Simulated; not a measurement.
## Magnetic state of MnO in P6_3mc, not its usual structure from several starts

Does MnO in P6_3mc, not its usual structure prefer parallel or opposed moments?

Calculated with an electronic-structure code; PBEsol with U = 4 eV on Mn d; plane-wave spin-polarised DFT, collinear, default PAW files, self-consistent single point.

Most raw output is cut from this account.

In doubt: warnings of the run leave room for a lower electronic state (step 2), so energies may not be the lowest and differences between runs may mislead.

**1. The structure**

It takes space group P6_3mc (No. 186, hexagonal). The conventional cell has a = 3.372 Å, b = 3.372 Å, c = 5.386 Å, α = 90.00°, β = 90.00°, γ = 120.00°. Nearest to Mn lie 4 O at 1.96 to 2.08 Å. Nearest to O lie 4 Mn at 1.96 to 2.08 Å. Farther neighbours and most contacts between anions are not listed.

**2. Order 1, typed as ferro ++**

A self-consistent run from these starting moments shows which magnetic state they lead to.

All moments start parallel, the simplest order.

input.yaml

```yaml
crystal:
  lattice:
    - [3.3717, 0.0, 0.0]
    - [-1.68585, 2.9199778539, 0.0]
    - [0.0, 0.0, 5.3855]
  atoms:
    - { symbol: Mn, position: [0.3333333333, 0.6666666667, 0.01096], spin: 4.5 }
    - { symbol: Mn, position: [0.6666666667, 0.3333333333, 0.51096], spin: 4.5 }
    - { symbol: O, position: [0.3333333333, 0.6666666667, 0.37547] }
    - { symbol: O, position: [0.6666666667, 0.3333333333, 0.87547] }
magnetization:
  spin_polarized: true
kpoints:
  mp_grid: { grid: [10, 10, 6] }
hamiltonian:
  xc: pbesol
  hubbard: { sites: [{ species: Mn, l: d, u_eff: 4.0 }] }
scf:
  occupations: { method: fermi_dirac, width: 0.05 }
checkpoint:
  write: ground.run
  compress: false
  write_wavefunctions: false
  write_every: 100000
```

Started as:

```bash
$ dft run input.yaml --threads 2 --pin off --max-ram 5120MiB --backend cpu --events-out ev --progress --plain --runs-dir out
```

Wall time 12 s (2 threads of Arm Neoverse V1, shared host); peak memory 0.48 GiB.

Site moment by atom:

| atom | site moment (μB) |
| --- | --- |
| Mn1 | 3.94 |
| Mn2 | 3.94 |
| O3 | 0.12 |
| O4 | 0.12 |

The run ends ferromagnetic, with moments up to 3.94 μB.

**3. Start 2: antiferro q=(0,1/2,0) +−−+**

Wavevectors q are in fractions of the reciprocal vectors of the first cell as typed.

Now an order with opposed moments, at the same cutoff and smearing.

To compare like with like, the orbital state of the lowest run so far is carried over.

The cell is doubled to 8 atoms to hold this order.

input.yaml

```yaml
crystal:
  lattice:
    - [3.3717, 0.0, 0.0]
    - [-3.3717, 5.8399557078, 0.0]
    - [0.0, 0.0, 5.3855]
  atoms:
    - { symbol: Mn, position: [0.3333333333, 0.3333333334, 0.01096], spin: 4.5 }
    - { symbol: Mn, position: [0.3333333333, 0.8333333333, 0.01096], spin: -4.5 }
    - { symbol: Mn, position: [0.6666666667, 0.1666666666, 0.51096], spin: -4.5 }
    - { symbol: Mn, position: [0.6666666667, 0.6666666666, 0.51096], spin: 4.5 }
    - { symbol: O, position: [0.3333333333, 0.3333333334, 0.37547] }
    - { symbol: O, position: [0.3333333333, 0.8333333333, 0.37547] }
    - { symbol: O, position: [0.6666666667, 0.1666666666, 0.87547] }
    - { symbol: O, position: [0.6666666667, 0.6666666666, 0.87547] }
magnetization:
  spin_polarized: true
kpoints:
  mp_grid: { grid: [10, 5, 6] }
hamiltonian:
  xc: pbesol
  hubbard:
    occupation_matrices:
      a0_more:
        matrix:
          - [0.9848, 0.0, 0.0, 0.0, 0.0]
          - [0.0, 0.9951, 0.0, 0.0, 0.0039]
          - [0.0, 0.0, 0.9951, 0.0039, 0.0]
          - [0.0, 0.0, 0.0039, 0.9928, 0.0]
          - [0.0, 0.0039, 0.0, 0.0, 0.9928]
      a0_less:
        matrix:
          - [0.0786, 0.0, 0.0, 0.0, 0.0]
          - [0.0, 0.0488, 0.0, 0.0, -0.0171]
          - [0.0, 0.0, 0.0488, -0.0171, 0.0]
          - [0.0, 0.0, -0.0171, 0.0526, 0.0]
          - [0.0, -0.0171, 0.0, 0.0, 0.0526]
      a1_more:
        matrix:
          - [0.9848, 0.0, 0.0, 0.0, 0.0]
          - [0.0, 0.9951, 0.0, 0.0, -0.0039]
          - [0.0, 0.0, 0.9951, -0.0039, 0.0]
          - [0.0, 0.0, -0.0039, 0.9928, 0.0]
          - [0.0, -0.0039, 0.0, 0.0, 0.9928]
      a1_less:
        matrix:
          - [0.0786, 0.0, 0.0, 0.0, 0.0]
          - [0.0, 0.0488, 0.0, 0.0, 0.0171]
          - [0.0, 0.0, 0.0488, 0.0171, 0.0]
          - [0.0, 0.0, 0.0171, 0.0526, 0.0]
          - [0.0, 0.0171, 0.0, 0.0, 0.0526]
    sites:
      - { site: 0, l: d, u_eff: 4.0, starting_ns: [{ spin: up, occupation_matrix: a0_more }, { spin: down, occupation_matrix: a0_less }] }
      - { site: 1, l: d, u_eff: 4.0, starting_ns: [{ spin: up, occupation_matrix: a0_less }, { spin: down, occupation_matrix: a0_more }] }
      - { site: 2, l: d, u_eff: 4.0, starting_ns: [{ spin: up, occupation_matrix: a1_less }, { spin: down, occupation_matrix: a1_more }] }
      - { site: 3, l: d, u_eff: 4.0, starting_ns: [{ spin: up, occupation_matrix: a1_more }, { spin: down, occupation_matrix: a1_less }] }
scf:
  occupations: { method: fermi_dirac, width: 0.05 }
  lower_state_search: "off"
checkpoint:
  write: ground.run
  compress: false
  write_wavefunctions: false
  write_every: 100000
```

Wall time 66 s (2 threads); peak memory 0.98 GiB.

Site moment by atom:

| atom | site moment (μB) |
| --- | --- |
| Mn1 | 3.89 |
| Mn2 | -3.89 |
| Mn3 | -3.89 |
| Mn4 | 3.89 |
| O5 | 0.01 |
| O6 | -0.01 |
| O7 | -0.01 |
| O8 | 0.01 |

The run ends antiferromagnetic, with moments up to 3.89 μB, 73.0 meV an atom below the first run in free energy.

**4. Order 3, typed as antiferro +−**

The shells start from the occupation matrices of the lowest run so far, in the hope that the orders share one orbital state.

input.yaml

```yaml
crystal:
  lattice:
    - [3.3717, 0.0, 0.0]
    - [-1.68585, 2.9199778539, 0.0]
    - [0.0, 0.0, 5.3855]
  atoms:
    - { symbol: Mn, position: [0.3333333333, 0.6666666667, 0.01096], spin: 4.5 }
    - { symbol: Mn, position: [0.6666666667, 0.3333333333, 0.51096], spin: -4.5 }
    - { symbol: O, position: [0.3333333333, 0.6666666667, 0.37547] }
    - { symbol: O, position: [0.6666666667, 0.3333333333, 0.87547] }
magnetization:
  spin_polarized: true
kpoints:
  mp_grid: { grid: [10, 10, 6] }
hamiltonian:
  xc: pbesol
  hubbard:
    occupation_matrices:
      a0_more:
        matrix:
          - [0.9815, 0.0, 0.0007, -0.0001, 0.0]
          - [0.0, 0.9934, 0.0, 0.0, 0.0043]
          - [0.0007, 0.0, 0.9932, 0.0057, 0.0]
          - [-0.0001, 0.0, 0.0057, 0.9896, 0.0]
          - [0.0, 0.0043, 0.0, 0.0, 0.9908]
      a0_less:
        matrix:
          - [0.0887, 0.0, -0.0012, -0.0029, 0.0]
          - [0.0, 0.0588, 0.0, 0.0, -0.0165]
          - [-0.0012, 0.0, 0.0566, -0.0205, 0.0]
          - [-0.0029, 0.0, -0.0205, 0.0629, 0.0]
          - [0.0, -0.0165, 0.0, 0.0, 0.0615]
      a1_more:
        matrix:
          - [0.9815, 0.0, -0.0007, -0.0001, 0.0]
          - [0.0, 0.9934, 0.0, 0.0, -0.0043]
          - [-0.0007, 0.0, 0.9932, -0.0057, 0.0]
          - [-0.0001, 0.0, -0.0057, 0.9896, 0.0]
          - [0.0, -0.0043, 0.0, 0.0, 0.9908]
      a1_less:
        matrix:
          - [0.0887, 0.0, 0.0012, -0.0029, 0.0]
          - [0.0, 0.0588, 0.0, 0.0, 0.0165]
          - [0.0012, 0.0, 0.0566, 0.0205, 0.0]
          - [-0.0029, 0.0, 0.0205, 0.0629, 0.0]
          - [0.0, 0.0165, 0.0, 0.0, 0.0615]
    sites:
      - { site: 0, l: d, u_eff: 4.0, starting_ns: [{ spin: up, occupation_matrix: a0_more }, { spin: down, occupation_matrix: a0_less }] }
      - { site: 1, l: d, u_eff: 4.0, starting_ns: [{ spin: up, occupation_matrix: a1_less }, { spin: down, occupation_matrix: a1_more }] }
scf:
  occupations: { method: fermi_dirac, width: 0.05 }
  lower_state_search: "off"
checkpoint:
  write: ground.run
  compress: false
  write_wavefunctions: false
  write_every: 100000
```

The job ended after 33 s (2 threads; peak memory 0.8 GiB; 66 s of CPU time).

Site moment by atom:

| atom | site moment (μB) |
| --- | --- |
| Mn1 | 3.90 |
| Mn2 | -3.90 |
| O3 | -0.05 |
| O4 | 0.05 |

The run ends antiferromagnetic, with moments up to 3.90 μB, 56.7 meV an atom below the first run in free energy.

**5. Order 4, typed as antiferro q=(0,1/2,0) +−+−**

The shells start from the occupation matrices of the lowest run so far, in the hope that the orders share one orbital state.

This order needs a doubled cell of 8 atoms.

input.yaml: that of step 4 with these lines changed.

```diff
@@ -3,9 +3,13 @@
     - [3.3717, 0.0, 0.0]
-    - [-1.68585, 2.9199778539, 0.0]
+    - [-3.3717, 5.8399557078, 0.0]
     - [0.0, 0.0, 5.3855]
   atoms:
-    - { symbol: Mn, position: [0.3333333333, 0.6666666667, 0.01096], spin: 4.5 }
-    - { symbol: Mn, position: [0.6666666667, 0.3333333333, 0.51096], spin: -4.5 }
-    - { symbol: O, position: [0.3333333333, 0.6666666667, 0.37547] }
-    - { symbol: O, position: [0.6666666667, 0.3333333333, 0.87547] }
+    - { symbol: Mn, position: [0.3333333333, 0.3333333334, 0.01096], spin: 4.5 }
+    - { symbol: Mn, position: [0.3333333333, 0.8333333333, 0.01096], spin: -4.5 }
+    - { symbol: Mn, position: [0.6666666667, 0.1666666666, 0.51096], spin: 4.5 }
+    - { symbol: Mn, position: [0.6666666667, 0.6666666666, 0.51096], spin: -4.5 }
+    - { symbol: O, position: [0.3333333333, 0.3333333334, 0.37547] }
+    - { symbol: O, position: [0.3333333333, 0.8333333333, 0.37547] }
+    - { symbol: O, position: [0.6666666667, 0.1666666666, 0.87547] }
+    - { symbol: O, position: [0.6666666667, 0.6666666666, 0.87547] }
 magnetization:
@@ -13,3 +17,3 @@
 kpoints:
-  mp_grid: { grid: [10, 10, 6] }
+  mp_grid: { grid: [10, 5, 6] }
 hamiltonian:
@@ -48,3 +52,5 @@
       - { site: 0, l: d, u_eff: 4.0, starting_ns: [{ spin: up, occupation_matrix: a0_more }, { spin: down, occupation_matrix: a0_less }] }
-      - { site: 1, l: d, u_eff: 4.0, starting_ns: [{ spin: up, occupation_matrix: a1_less }, { spin: down, occupation_matrix: a1_more }] }
+      - { site: 1, l: d, u_eff: 4.0, starting_ns: [{ spin: up, occupation_matrix: a0_less }, { spin: down, occupation_matrix: a0_more }] }
+      - { site: 2, l: d, u_eff: 4.0, starting_ns: [{ spin: up, occupation_matrix: a1_more }, { spin: down, occupation_matrix: a1_less }] }
+      - { site: 3, l: d, u_eff: 4.0, starting_ns: [{ spin: up, occupation_matrix: a1_less }, { spin: down, occupation_matrix: a1_more }] }
 scf:
```

The job ended after 68 s (2 threads; peak memory 0.98 GiB).

The run ends antiferromagnetic, with moments up to 3.90 μB, 53.7 meV an atom below the first run in free energy.

**6. Order 5, typed as antiferro q=(0,0,1/2) +−+−**

To compare like with like, the orbital state of the lowest run so far is carried over.

This order needs a doubled cell of 8 atoms.

This run holds the same structure in another cell (b 6.743 → 3.372 Å, c 5.386 → 10.771 Å).

input.yaml, the sections that differ from step 5:

```yaml
crystal:
  lattice:
    - [3.3717, 0.0, 0.0]
    - [-1.68585, 2.9199778539, 0.0]
    - [0.0, 0.0, 10.771]
  atoms:
    - { symbol: Mn, position: [0.3333333333, 0.6666666667, 0.00548], spin: 4.5 }
    - { symbol: Mn, position: [0.3333333333, 0.6666666667, 0.50548], spin: -4.5 }
    - { symbol: Mn, position: [0.6666666667, 0.3333333333, 0.25548], spin: 4.5 }
    - { symbol: Mn, position: [0.6666666667, 0.3333333333, 0.75548], spin: -4.5 }
    - { symbol: O, position: [0.3333333333, 0.6666666667, 0.187735] }
    - { symbol: O, position: [0.3333333333, 0.6666666667, 0.687735] }
    - { symbol: O, position: [0.6666666667, 0.3333333333, 0.437735] }
    - { symbol: O, position: [0.6666666667, 0.3333333333, 0.937735] }
kpoints:
  mp_grid: { grid: [10, 10, 3] }
# magnetization, hamiltonian, scf, checkpoint: as in step 5
```

It took 39 s on 2 threads; peak memory 0.97 GiB.

The run ends antiferromagnetic, with moments up to 3.92 μB, 28.2 meV an atom below the first run in free energy.

**7. Order 6, typed as antiferro q=(0,1/2,1/2) +−+−**

To compare like with like, the orbital state of the lowest run so far is carried over.

This order needs a doubled cell of 8 atoms.

This run holds the same structure in another cell (b 3.372 → 6.743 Å, c 10.771 → 6.354 Å, α 90.0 → 58.0°, β 90.0 → 105.4°).

input.yaml, the sections that differ from step 6:

```yaml
crystal:
  lattice:
    - [3.3717, 0.0, 0.0]
    - [-3.3717, 5.8399557078, 0.0]
    - [-1.68585, 2.9199778539, 5.3855]
  atoms:
    - { symbol: Mn, position: [0.3333333333, 0.3278533334, 0.01096], spin: 4.5 }
    - { symbol: Mn, position: [0.3333333333, 0.8278533333, 0.01096], spin: -4.5 }
    - { symbol: Mn, position: [0.6666666667, 0.9111866666, 0.51096], spin: 4.5 }
    - { symbol: Mn, position: [0.6666666667, 0.4111866666, 0.51096], spin: -4.5 }
    - { symbol: O, position: [0.3333333333, 0.1455983333, 0.37547] }
    - { symbol: O, position: [0.3333333333, 0.6455983333, 0.37547] }
    - { symbol: O, position: [0.6666666667, 0.7289316666, 0.87547] }
    - { symbol: O, position: [0.6666666667, 0.2289316666, 0.87547] }
kpoints:
  mp_grid: { grid: [10, 5, 10] }
# magnetization, hamiltonian, scf, checkpoint: as in step 6
```

Elapsed: 2.1 min, on 2 threads; peak memory 1.6 GiB.

The run ends antiferromagnetic, with moments up to 3.89 μB, 63.6 meV an atom below the first run in free energy.

**8. Order 7, typed as ferro ++**

An open shell under U can end in several orbital states, so this order is run again from the occupation matrices of the lowest run so far.

input.yaml

```yaml
crystal:
  lattice:
    - [3.3717, 0.0, 0.0]
    - [-1.68585, 2.9199778539, 0.0]
    - [0.0, 0.0, 5.3855]
  atoms:
    - { symbol: Mn, position: [0.3333333333, 0.6666666667, 0.01096], spin: 4.5 }
    - { symbol: Mn, position: [0.6666666667, 0.3333333333, 0.51096], spin: 4.5 }
    - { symbol: O, position: [0.3333333333, 0.6666666667, 0.37547] }
    - { symbol: O, position: [0.6666666667, 0.3333333333, 0.87547] }
magnetization:
  spin_polarized: true
kpoints:
  mp_grid: { grid: [10, 10, 6] }
hamiltonian:
  xc: pbesol
  hubbard:
    occupation_matrices:
      a0_more:
        matrix:
          - [0.9815, 0.0, 0.0007, -0.0001, 0.0]
          - [0.0, 0.9934, 0.0, 0.0, 0.0043]
          - [0.0007, 0.0, 0.9932, 0.0057, 0.0]
          - [-0.0001, 0.0, 0.0057, 0.9896, 0.0]
          - [0.0, 0.0043, 0.0, 0.0, 0.9908]
      a0_less:
        matrix:
          - [0.0887, 0.0, -0.0012, -0.0029, 0.0]
          - [0.0, 0.0588, 0.0, 0.0, -0.0165]
          - [-0.0012, 0.0, 0.0566, -0.0205, 0.0]
          - [-0.0029, 0.0, -0.0205, 0.0629, 0.0]
          - [0.0, -0.0165, 0.0, 0.0, 0.0615]
      a1_more:
        matrix:
          - [0.9815, 0.0, -0.0007, -0.0001, 0.0]
          - [0.0, 0.9934, 0.0, 0.0, -0.0043]
          - [-0.0007, 0.0, 0.9932, -0.0057, 0.0]
          - [-0.0001, 0.0, -0.0057, 0.9896, 0.0]
          - [0.0, -0.0043, 0.0, 0.0, 0.9908]
      a1_less:
        matrix:
          - [0.0887, 0.0, 0.0012, -0.0029, 0.0]
          - [0.0, 0.0588, 0.0, 0.0, 0.0165]
          - [0.0012, 0.0, 0.0566, 0.0205, 0.0]
          - [-0.0029, 0.0, 0.0205, 0.0629, 0.0]
          - [0.0, 0.0165, 0.0, 0.0, 0.0615]
    sites:
      - { site: 0, l: d, u_eff: 4.0, starting_ns: [{ spin: up, occupation_matrix: a0_more }, { spin: down, occupation_matrix: a0_less }] }
      - { site: 1, l: d, u_eff: 4.0, starting_ns: [{ spin: up, occupation_matrix: a1_more }, { spin: down, occupation_matrix: a1_less }] }
scf:
  occupations: { method: fermi_dirac, width: 0.05 }
  lower_state_search: "off"
checkpoint:
  write: ground.run
  compress: false
  write_wavefunctions: false
  write_every: 100000
```

It took 26 s on 2 threads; peak memory 0.63 GiB.

The run ends ferromagnetic, with moments up to 3.94 μB.

It ends on the same state as the earlier run of this order.

**9. Ranking**

Lowest of the starts tried; no proof of the ground state. Ranking, by row:

| typed order | final state | order kept | energy over the lowest (meV an atom) | energy (meV a magnetic atom) | largest moment (μB) | net moment (μB a cell) | atoms |
| --- | --- | --- | --- | --- | --- | --- | --- |
| antiferro q=(0,1/2,0) +--+ | antiferromagnetic | yes | 0 | 0 | 3.887 | 0 | 8 |
| antiferro q=(0,1/2,1/2) +-+- | antiferromagnetic | yes | 9.331 | 18.66 | 3.894 | 0 | 8 |
| antiferro +- | antiferromagnetic | yes | 16.29 | 32.57 | 3.897 | 0 | 4 |
| antiferro q=(0,1/2,0) +-+- | antiferromagnetic | yes | 19.32 | 38.65 | 3.901 | 0 | 8 |
| antiferro q=(0,0,1/2) +-+- | antiferromagnetic | yes | 44.81 | 89.61 | 3.918 | 0 | 8 |
| ferro ++ | ferromagnetic | yes | 72.98 | 146 | 3.941 | 10 | 4 |

**10. Do the couplings give these energies?**

Couplings from a run on the lowest state (constrained moments), the nearest shells, then any above a tenth of the largest J:

| pair | distance (Å) | mean J (meV) | range within the shell (meV) |
| --- | --- | --- | --- |
| Mn–Mn | 3.32 | -9.33 | 0.67 |
| Mn–Mn | 3.37 | -8.50 | 0.058 |
| Mn–Mn | 4.73 | -0.0512 | 0 |
| Mn–Mn | 5.39 | -0.0460 | 0 |
| Mn–Mn | 5.81 | 0.0375 | 0.041 |
| Mn–Mn | 5.84 | 0.0512 | 0.012 |
| Mn–Mn | 6.35 | 0.0607 | 0.0093 |
| Mn–Mn | 6.74 | 0.0665 | 0 |

With E = −Σ J e·e over ordered pairs, summed pair by pair out to 8.31 Å, the orders cost (meV a magnetic atom):

| typed order | self-consistent | from the couplings |
| --- | --- | --- |
| antiferro q=(0,1/2,0) +--+ | 0.0 | 0.0 |
| antiferro q=(0,1/2,1/2) +-+- | 18.7 | 19.5 |
| antiferro +- | 32.6 | 30.9 |
| antiferro q=(0,1/2,0) +-+- | 38.6 | 40.5 |
| antiferro q=(0,0,1/2) +-+- | 89.6 | 88.0 |
| ferro ++ | 146.0 | 142.4 |

**11. What came out**

| Quantity | Value |
| --- | --- |
| lowest state found | antiferromagnetic (typed antiferro q=(0,1/2,0) +−−+) |
| largest site moment in that state | 3.89 μB |
| net moment a cell in that state | 0 μB |
| next state | antiferromagnetic, 18.7 meV a magnetic atom higher |

In words: Of the runs that finished, the antiferromagnetic state from the start «antiferro q=(0,1/2,0) +−−+» lies lowest, with moments up to 3.89 μB, 19 meV a magnetic atom below the next, another antiferromagnetic state. The moments on Mn change by no more than 2 % between the orders, so they keep their size. The couplings rank the orders as the self-consistent runs do; the largest miss is 3.55 meV, on an order at 146 meV.

**Limits.** The k meshes of the cells are not all equivalent, which blurs small differences. Only 6 distinct end states were reached, which is no proof of the ground state: further patterns and wavevectors are not in the ranking. The cell is a database entry; whether it is the phase that this substance takes at low temperature was not checked, so the results belong to this structure alone. The program's own search for lower states was off in the run that this rests on.

[Logs and program files are shortened in this print: banners, set-up blocks, solver, clock and traceback lines can be left out without a mark of their own.]

[Logs are printed without paths, hosts, clocks, repeated set-up lines and the standing remarks that a program may print on its own settings, such as how far it seeks lower states.]

[Hosts, paths, dates, database ids (printed as entryN), source tags and the programs' standing remarks are cut or masked in the printed files.]

[Where a cell is said to come from a database of computed structures, the database is the Materials Project.]
